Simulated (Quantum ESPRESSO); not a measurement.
# AlN (F-43m): functionals and potentials for phonons, part 2 of 2

How much do the vibrations of AlN (F-43m) move from one level of theory to another?

Quantum ESPRESSO 7.5; DFT LDA, scalar-relativistic, plane waves, PseudoDojo norm-conserving pseudopotentials.

So far, mean static dielectric tensor (ions relaxed, fixed cell): step 6 (modes with the sum rule) 8.25; step 11 (PBE PseudoDojo norm-conserving, cell volume +4.7 %) 8.47.

## 15. Ground state, PBEsol, PseudoDojo NC

scf.in

```
 &control
    calculation='scf',
    prefix='x',
    outdir='./tmp',
    pseudo_dir='./pseudo',
    tprnfor=.true.,
    tstress=.true.,
 /
 &system
    ibrav=0,
    nat=2,
    ntyp=2,
    ecutwfc=84.0,
    occupations='fixed',
    nbnd=6,
 /
 &electrons
    conv_thr=1.0d-12,
    mixing_beta=0.7,
    electron_maxstep=100,
 /
ATOMIC_SPECIES
 Al     26.9815  Al.upf
 N      14.0070  N.upf
CELL_PARAMETERS angstrom
     0.000000000    2.188279410    2.188279410
     2.188279410    0.000000000    2.188279410
     2.188279410    2.188279410    0.000000000
ATOMIC_POSITIONS crystal
 Al     0.000000000   0.000000000   0.000000000
 N      0.750000000   0.750000000   0.750000000
K_POINTS automatic
 8 8 8 0 0 0
```

Run with:

```bash
$ OMP_NUM_THREADS=1 mpirun -n 4 pw.x -nk 4 -in scf.in > scf.out
```

It took 6 s on 4 MPI ranks of Intel Xeon at 2.70GHz, shared host.

Read from the output:

- pressure: 0.015 GPa

## 16. Zone-centre response, PBEsol, PseudoDojo NC

It starts from a fresh copy of the ground state of step 15.

ph.in

```
phonons
 &inputph
    prefix='x',
    outdir='./tmp',
    fildyn='g.dyn',
    tr2_ph=1.0d-18,
    epsil=.true.,
 /
0.000000000000 0.000000000000 0.000000000000
```

Run with:

```bash
$ OMP_NUM_THREADS=1 mpirun -n 4 ph.x -nk 4 -in ph.in > ph.out
```

Elapsed: 25 s, on 4 MPI ranks; 98 s of CPU time.

This step gave:

* miss of the charge sum rule: 0.003450 e
* largest acoustic frequency at the zone centre before the sum rule: -16.63 cm⁻¹
* highest optical zone-centre mode (no LO-TO term): 656.4 cm⁻¹
* lowest optical zone-centre mode: 656.4 cm⁻¹
* mean high-frequency dielectric constant: 4.622
* largest Born charge in size (third of the trace): 2.526 e

Born charge (rows field, columns displacement), before the sum rule (e), principal values of the symmetric part by kind of site:

| atom | atoms with these values | low | middle | high | mean |
| --- | --- | --- | --- | --- | --- |
| Al1 | 1 | 2.52 | 2.52 | 2.52 | 2.52 |
| N2 | 1 | -2.53 | -2.53 | -2.53 | -2.53 |

In full for Al1:

```
2.52 0.00 0.00
0.00 2.52 0.00
0.00 0.00 2.52
```

The acoustic modes at Γ come out as far as 16.6 cm⁻¹ from zero, where they should vanish, a sizeable error of basis and grid or of the response kernel of this functional; the Born charges miss their sum rule by 0.0034 e, which is good.

## 17. Zone-centre analysis, PBEsol, PseudoDojo NC

dynmat.in

```
 &input
    fildyn='g.dyn',
    asr='simple',
    fileig='dynmat.eig',
    lperm=.true.,
 /
```

Run with:

```bash
$ dynmat.x -in dynmat.in > dynmat.out
```

The job ended after 0.69 s (1 thread).

Numbers from this step:

| Quantity | Value |
| --- | --- |
| highest optical zone-centre mode (no LO-TO term) | 656.8 cm⁻¹ |
| lowest optical zone-centre mode | 656.8 cm⁻¹ |
| mean static dielectric constant | 8.384 |

Unit eigenvectors of the mass-weighted matrix after the sum rule; no LO-TO term. The modes at Γ (shares of kinetic energy by element, %):

| mode | frequency (cm⁻¹) | symmetry | Al % | N % |
| --- | --- | --- | --- | --- |
| 1 | 0.0 | acoustic | 66 | 34 |
| 2 | 0.0 | acoustic | 66 | 34 |
| 3 | 0.0 | acoustic | 66 | 34 |
| 4 | 656.8 | T2 | 34 | 66 |
| 5 | 656.8 | T2 | 34 | 66 |
| 6 | 656.8 | T2 | 34 | 66 |

With PBEsol and PseudoDojo NC the highest optical mode lies at 657 cm⁻¹, -1.9 % from the first level, in a cell 3.0 % larger.

## 18. Check by a frozen phonon, PBEsol, PseudoDojo NC

frozen.in

```
 &control
    calculation='scf',
    prefix='x',
    outdir='./tmp',
    pseudo_dir='./pseudo',
    tprnfor=.true.,
 /
 &system
    ibrav=0,
    nat=2,
    ntyp=2,
    ecutwfc=84.0,
    occupations='fixed',
    nbnd=6,
 /
 &electrons
    conv_thr=1.0d-11,
    mixing_beta=0.7,
    electron_maxstep=100,
 /
ATOMIC_SPECIES
 Al     26.9815  Al.upf
 N      14.0070  N.upf
CELL_PARAMETERS angstrom
     0.000000000    2.188279410    2.188279410
     2.188279410    0.000000000    2.188279410
     2.188279410    2.188279410    0.000000000
ATOMIC_POSITIONS crystal
 Al    -0.001779407   0.001779407  -0.001779407
 N      0.753427350   0.746572650   0.753427350
K_POINTS automatic
 8 8 8 0 0 0
```

Run with:

```bash
$ OMP_NUM_THREADS=1 mpirun -n 4 pw.x -nk 4 -in frozen.in > frozen.out
```

Run time: 8.8 s. Hardware: 4 MPI ranks.

This step gave:

```
gap on the k-mesh              : 3.126 eV
frequency from the forces      : 656.6 cm⁻¹
frequency from linear response : 656.8 cm⁻¹
```

The forces give 656.6 cm⁻¹ against 656.8 cm⁻¹ from linear response after the sum rule and 656.4 cm⁻¹ before it.

## 19. The LO-TO splitting (0 0 1)

dynmat.in

```
 &input
    fildyn='g.dyn',
    asr='simple',
    fileig='dynmat.eig',
    q(1)=0.0,
    q(2)=0.0,
    q(3)=1.0,
 /
```

Run with:

```bash
$ dynmat.x -in dynmat.in > dynmat.out
```

Elapsed: 0.67 s, on 1 thread.

Read from the output:

```yaml
highest_mode_moved_by_the_lo_to_term: 884.5 cm⁻¹
```

Zone-centre frequencies as printed; negative means imaginary. Modes:

| mode | frequency (cm⁻¹) |
| --- | --- |
| 1 | 0 |
| 2 | 0 |
| 3 | 0 |
| 4 | 656.8 |
| 5 | 656.8 |
| 6 | 884.5 |

The field moves one mode, from 657 to 884 cm⁻¹; the others stay.

## 20. The ladder

Simple sum rule. Levels:

| functional | potentials | ecutwfc (Ry) | k mesh | volume (Å³/atom) | pressure (GPa) | gap (eV) | optical mode 1 (cm⁻¹) | optical mode 2 (cm⁻¹) | optical mode 3 (cm⁻¹) | mean ε∞ | CPU time (s) |
| --- | --- | --- | --- | --- | --- | --- | --- | --- | --- | --- | --- |
| LDA | PseudoDojo norm-conserving | 84 | 8x8x8 | 10.17 | 0.01 | 3.27 | 669.5 | 669.5 | 669.5 | 4.5 | 198.3 |
| PBE | PseudoDojo norm-conserving | 84 | 8x8x8 | 10.65 | 0.01 | 3.312 | 642.6 | 642.6 | 642.6 | 4.596 | 184.3 |
| PBEsol | PseudoDojo norm-conserving | 84 | 8x8x8 | 10.48 | 0.01 | 3.185 | 656.8 | 656.8 | 656.8 | 4.622 | 121.1 |

## 21. Outcome

| Property | Result |
| --- | --- |
| space group after relaxation | F-43m |
| volume per atom | 10.2 Å³ |
| gap on the k-mesh | 3.27 eV |
| highest optical zone-centre mode (no LO-TO term) | 669.5 cm⁻¹ |
| highest mode moved by the LO-TO term | 906.3 cm⁻¹ |
| mean high-frequency dielectric constant | 4.5 |
| largest Born charge in size (third of the trace) | 2.53 e |
| mean static dielectric constant | 8.25 |
| imaginary optical modes at the zone centre, first level (no q mesh in this session) | none |
| highest listed optical mode, LDA with PseudoDojo NC | 669.5 cm⁻¹ |
| highest listed optical mode, PBE with PseudoDojo NC | 642.6 cm⁻¹ |
| highest listed optical mode, PBEsol with PseudoDojo NC | 656.8 cm⁻¹ |

**Reading.** Counted from their means, the levels span 4.6 % in volume and 4.1 % in the highest listed mode. Levels with a larger cell give a softer mode. At the LDA level the optical modes of AlN (F-43m) at the zone centre (no LO-TO term) lie at 670 cm⁻¹. Along the directions run, the highest mode that the macroscopic field moves lies at 906 cm⁻¹. Lattice motion raises the mean dielectric constant from 4.5 to 8.247. The Born charge of Al is 2.528 e against a formal charge of +3, somewhat under it. The Lyddane-Sachs-Teller relation holds: (ωLO/ωTO)² is 1.83 and ε₀/ε∞ is 1.83. These are harmonic frequencies at zero temperature: anharmonic shifts and linewidths and thermal expansion are left out. The structure comes from a database and need not be the phase that is stable at ambient conditions.

[Host names and launcher messages were left out of these logs when they were recorded.]

[Logs are printed without paths, hosts, clocks, repeated set-up lines and the standing remarks that a program may print on its own settings, such as how far it seeks lower states.]

[Hosts, paths, dates, database ids (printed as entryN), source tags and the programs' standing remarks are cut or masked in the printed files.]
